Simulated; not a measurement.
# The complex V_O-Pb_Li in Li2O (Fm-3m) at charge +3, part 2 of 2

Wanted: the geometry of V_O-Pb_Li at charge +3 in Li2O (Fm-3m), and the states that it brings. We take a cell of 81 host atoms with 1 site emptied and Pb put on another atom's site.

Plane-wave PAW DFT, PBEsol; relaxation and single points of a defect supercell at fixed charge in a uniform background.

So far: Set-up; Relaxing the atoms, PBEsol.

## (3) Single point

Level of this step: plane-wave PAW DFT, PBEsol; single point of a charged defect supercell on the structure relaxed with PBEsol; PAW set soft_1.

Defect states can disperse in a cell of this size, so the energy is taken again at a 2×2×2 shifted mesh, on the relaxed structure. This run also reports how far each state near the gap is spread, and the spin density at the nuclei.

The sampling is now a 2×2×2 shifted mesh.

Input file qp3_M2.point/input.yaml:

```yaml
crystal:
  checkpoint: "../qp3_M2.relax.run"
  host: checkpoint
total_charge: 3
basis:
  ecutwfc: 420
  xc_grid: 2
hamiltonian:
  xc: pbesol
  pseudopotentials: { kind: paw, paw: { folder: soft_1 }, xc_functional: pbe }
kpoints:
  mp_grid: { grid: [2, 2, 2], shift: [0.5, 0.5, 0.5] }
magnetization:
  spin_polarized: true
  initial_magnetization: 2
  spin_locking: { lock_magnetization: hard }
scf:
  occupations: { method: fermi_dirac, width: 0.01 }
  max_iter: 60
output:
  forces: true
  eigenvalues: true
  charged_corrections:
    epsilon: 2.94
    static_epsilon: 7.44
    defect_position: [0.625, 0.291667, 0.625]
  eigenstates: { localisation: true }
  populations: true
  efg: {}
checkpoint:
  read: "../qp3_M2.relax.run"
  write: "../qp3_M2.point.run"
  compress: false
  write_wavefunctions: false
  write_every: 100000
```

The run is started by

```sh
> dft run input.yaml --threads 4 --pin off --max-ram 7536MiB --backend cpu --events-out ev --progress --plain --runs-dir out
```

Numbers of over 12 decimals in the logs are rounded to 6 here.

Output:

```text
[...]
Warning: at least one further symmetry operation maps every atom of the structure, as the run holds it, onto an atom to within 4.44e-5 (fractional), and is not used: no operation is sought that the atoms, as the run holds them, miss by more than 2.00e-5, [...]
crystal.checkpoint: the structure is that of <dir>, a `relax` run, at its step 10: its result, under pbesol at a charge of 3 e; 80 atoms read, 0 with a starting moment; crystal.structure_sha256 for this input is
Pb: output.efg is read without spin–orbit coupling, which moves field gradients at and beside such atoms by some per cent and up to a factor of two; PAW files take it under magnetization.noncollinear and magnetization.spin_orbit
[...]
Crystal: 80 atoms, lattice volume = 647.690 Å³
Basis set: ecut = 420 eV, 12627 PW (Γ), exchange–correlation on 144×144×144 points (8 copies of the dense FFT grid, shifted against one another)
Bands: 244, of which v1, the nominal top of the filled ones, is band 163 counted from 1 (162 counted from 0)
Symmetry: 1 space group operations
[...]
k-points: 4 of 8 (time reversal used)
[...]
Stability of the state it starts from, as read at its close in the collinear treatment: not read negative (Ritz values of 1 − χ₀K, real part plus size of imaginary part, from 1.1 to 1.7, by its mixing steps under no symmetry); [...]
Starting moments: Σ|m| = 2 μB on 80 of 80 sites; this step starts from the density that it was given
[...]
iter 1 solved again at ethr=4.46e-5 eV; its pass at ethr=3.10e-3 eV (dr2=1.45e-1 eV) is discarded
[...]
SCF iter  15: F=-37187.451829 eV  HF=-37187.451829 eV  |F-HF|=5.09e-10  |Δ(HF+E_count)|=  4.07e-10  Δρ=1.99e-7 (↑1.36e-7 ↓1.99e-7)  dr2=8.07e-10  dr2_m=2.38e-11  M=2.000 μB ∫|m|=2.101 μB  ethr=1.66e-12  ⟨swp⟩=2.0  Hψ=3242  notcnv=0
SCF 1 converged in 15 iterations: F = -37187.451829 eV  dr2 = 8.07e-10
[...]
SCF converged after 15 iterations
[...]
Magnetization: 2.0000 μB (164.0000 up, 162.0000 down)
Absolute magnetization: 2.0833 μB (∫|ρ↑−ρ↓|, with the PAW one-centre terms)
[...]
Per-site moments (μB) at R_I (Å): [(-3.568703757118418e-5, 0.812045), (-0.000145208, 0.797710), (0.046060, 0.778412), [... 77 left out ...]
Free energy (F): -37187.451829 eV
[...]
Internal energy: -37187.443225 eV  (E = F + TS)
E sigma→0 (E₀):  -37187.447527 eV
Entropy (-TS):   -0.008604 eV (-0.108 meV/atom)
Fermi energy:    4.728289 (↑ 6.603726, ↓ 3.260159) eV
[...]
--- Forces (eV/Å), atoms counted from 1 ---
  atom   1  Li     0.00805604     0.00228394     0.01848698
  atom   2  Li     0.00373151     0.01710162    -0.03935023
  [... 28 atoms left out ...]
  atom  31  Pb    -0.13089407    -0.13064970    -0.14597328
  [... 2 atoms left out ...]
  atom  34  Li     0.02658924     0.02660898     0.01751919
  [... 5 atoms left out ...]
  atom  40  Li     0.03315173     0.00516946     0.02619506
  [... 3 atoms left out ...]
  atom  44  Li     0.03989447    -0.01910531    -0.00223989
  atom  45  O      0.02685914     0.07801905     0.05735245
  [... 12 atoms left out ...]
  atom  58  Li     0.00523579     0.03316364     0.02619792
  [... 3 atoms left out ...]
  atom  62  Li    -0.01909395     0.04007479    -0.00236850
  atom  63  O      0.07836528     0.02662559     0.05771718
  [... 4 atoms left out ...]
  atom  68  Li    -0.01221064    -0.01235387     0.02004115
  atom  69  O      0.05883788     0.05889343     0.03177268
  [... 11 atoms left out ...]
  max |Σ_I F_I| component: 1.64e-5 eV/Å
--- PAW observables at the nuclei: V_zz in 10²¹ V/m², potentials from the cell's mean, atoms counted from 1 ---
  [... 60 lines on atoms farther from the defect left out ...]
  atom  31  Pb V_zz =   -59.516475   η = 0.0009   by run symmetry: allowed
            electrostatic potential = -17486.116776 V   contact ρ = 20222638.616669 e/Å³   contact ρ_s (e/Å³): all electrons +80.492602, valence +81.187789
  [... 4 lines on atoms farther from the defect left out ...]
  atom  34  Li V_zz =    +0.294065   η = 0.0438   by run symmetry: allowed
[...]
atom  40  Li V_zz =    +0.294645   η = 0.0319   by run symmetry: allowed
[...]
atom  44  Li V_zz =    +0.457452   η = 0.7164   by run symmetry: allowed
[...]
atom  45  O  V_zz =    +3.936809   η = 0.1964   by run symmetry: allowed
[...]
atom  58  Li V_zz =    +0.294686   η = 0.0321   by run symmetry: allowed
[...]
atom  62  Li V_zz =    +0.457540   η = 0.7159   by run symmetry: allowed
[...]
atom  63  O  V_zz =    +3.934098   η = 0.1967   by run symmetry: allowed
[...]
atom  68  Li V_zz =    +0.454649   η = 0.7442   by run symmetry: allowed
[...]
atom  69  O  V_zz =    +3.958594   η = 0.1697   by run symmetry: allowed
[...]
--- Charged-cell corrections in eV (Makov–Payne, q = +3.000 e, ε = 2.940 of the electrons, 7.440 with the ions) ---
[...]
E_corr1          = +7.357567  (monopole, q²α_M/2εL)
  F Makov-Payne    = n/a  (the rows are of the electrons' constant alone; dft place-levels tells what screens the charge)
[...]
--- Band table (eV; the first three rows and the last of 8) ---
[...]
[... further k-points left out ...]
--- Löwdin populations: 80 sites ---
  site symbol       q [e]    m [muB]
     0     Li      2.2738    -0.0011
     1     Li      2.2734    -0.0009
  [... 28 atoms left out ...]
    30     Pb     13.6925     0.4183
  [... 2 atoms left out ...]
    33     Li      2.2941     0.0343
  [... 5 atoms left out ...]
    39     Li      2.2944     0.0345
  [... 3 atoms left out ...]
    43     Li      2.2664     0.0015
    44      O      7.0700     0.1060
  [... 12 atoms left out ...]
    57     Li      2.2944     0.0345
  [... 3 atoms left out ...]
    61     Li      2.2664     0.0015
    62      O      7.0701     0.1062
  [... 4 atoms left out ...]
    67     Li      2.2664     0.0017
    68      O      7.0708     0.1035
  [... 11 atoms left out ...]
  spilling = 0.012313 (of n_electrons = 326.000000)
```

Elapsed: 2.5 min, on 4 threads of Arm Neoverse V2, shared host; peak memory 3.5 GiB.

The column dr2 measures how far the density is from self-consistency, as an energy; F and HF (Harris–Foulkes) agree once it is small.

Under PBEsol at a 2×2×2 shifted mesh the largest force component on this structure is 0.15 eV/Å, so it isn't at rest in these settings.

From eigenstates.tsv, first k-point; energies on the run's zero. The participation number counts the atoms that a state is spread over, of 80; bands count from 0.

```tsv
spin	band	energy (eV)	occupation	participation	largest share on	share
down	155	3.023	1.00	21.9	O27	0.13
down	156	3.040	1.00	24.0	O80	0.07
down	157	3.046	1.00	23.8	O33	0.12
down	158	3.107	1.00	29.3	O12	0.06
down	159	3.122	1.00	29.1	O27	0.06
down	160	3.149	1.00	32.9	O33	0.07
down	161	3.293	0.04	26.3	O3	0.06
down	162	3.315	0.00	25.2	O36	0.07
down	163	6.769	0.00	12.5	Pb31	0.21
down	164	7.345	0.00	10.0	Pb31	0.26
down	165	7.348	0.00	10.0	Pb31	0.26
up	158	3.046	1.00	29.3	O80	0.06
up	159	3.057	1.00	29.3	O66	0.06
up	160	3.086	1.00	30.6	O33	0.07
up	161	3.223	1.00	27.2	O3	0.06
up	162	3.238	1.00	26.4	O36	0.06
up	163	6.100	1.00	12.3	Pb31	0.20
up	164	7.158	0.00	10.0	Pb31	0.26
up	165	7.162	0.00	10.0	Pb31	0.26
up	166	8.640	0.00	29.0	Li71	0.10
up	167	9.073	0.00	67.2	Li68	0.04
up	168	9.075	0.00	67.3	Li62	0.03
```

Valence electrons by atom (Löwdin), nearest atoms first, with the excess over far atoms of the same element, which can also hold differences between inequivalent host sites (the log counts sites from 0):

```tsv
atom	distance from the centre (Å)	electrons	excess
Pb31	0.60	13.692	-
Li62	2.41	2.266	-0.007
Li44	2.41	2.266	-0.007
Li68	2.41	2.266	-0.007
Li34	2.61	2.294	0.020
Li58	2.62	2.294	0.021
O63	2.62	7.070	-0.168
O69	2.62	7.071	-0.167
```

The largest moments in the atoms' spheres: O63 0.09, O45 0.09, O69 0.09, Pb31 0.08, O24 0.05, O36 0.05 μB.

Isotropic hyperfine couplings from the contact spin densities (Fermi contact term with core polarisation, no dipolar part), the largest:

```tsv
atom	isotope	distance from the centre (Å)	contact spin density (e/Å³)	A (MHz)
Pb31	207Pb	0.60	80.5	5656.0
O63	17O	2.62	0.869	-39.0
O45	17O	2.62	0.868	-39.0
O69	17O	2.62	0.863	-38.7
Li71	7Li	3.14	0.0849	10.9
Li40	7Li	2.62	0.0598	7.7
Li58	7Li	2.62	0.0598	7.7
Li34	7Li	2.61	0.0597	7.7
O80	17O	4.07	0.0668	-3.0
O18	17O	4.07	0.0668	-3.0
```

## (4) What came out

```json
{
 "charge": "+3",
 "total moment": "2.00 μB, locked in the input",
 "energy over the lowest state of this charge, uncorrected": "3.25 eV",
 "energy gained in the first finished relaxation of this state as set up": "4.62 eV, from the randomly displaced start",
 "largest displacement from the ideal sites": "0.53 Å",
 "atoms nearest to the centre": "Pb 0.60, Li 2.41, Li 2.41, Li 2.41, Li 2.61, Li 2.62, O 2.62, O 2.62, O 2.62, Li 2.62 Å",
 "states at the filling edge": "filled in part",
 "largest moment in an atom's sphere": "0.09 μB on O63; 2 others come within a tenth of that"
}
```

In words: At charge +3 the cell relaxes by 4.62 eV from its start (a figure that depends in part on that start) in its first finished relaxation; after the last one (PBEsol) atoms stand up to 0.53 Å from the ideal sites. Another run of this charge, with another spin or start, lies 3.25 eV lower under PBEsol at a 2×2×2 shifted mesh, so this is not the ground state. The energy fell by 4.623 eV from the randomly displaced start; against the sites as typed, Li62 ends farthest off, by 0.53 Å, once the mean shift is taken out. Under PBEsol at a 2×2×2 shifted mesh, some levels at the filling edge are filled in part, under a smearing of 0.01 eV. Under PBEsol the spin or a carrier reads as spread out; as far as it is, those hyperfine couplings shrink as the cell grows and aren't those of a centre alone. Keep in mind: PBEsol makes the gap too small and tends to spread out bound carriers; spin–orbit coupling, which can matter with heavy atoms, is left out; force components of up to 0.15 eV/Å remain in a run at the final settings.

[Logs are printed without paths, hosts, clocks, repeated set-up lines and the standing remarks that a program may print on its own settings, such as how far it seeks lower states.]

[Hosts, paths, dates, database ids (printed as entryN), source tags and the programs' standing remarks are cut or masked in the printed files.]

[A defect's name tells the site on which it was built; relaxed atoms can leave that site.]

[For some hosts the program warned that the k-mesh of the response run may be too coarse for force constants and the static dielectric constant; such warnings are not shown here.]
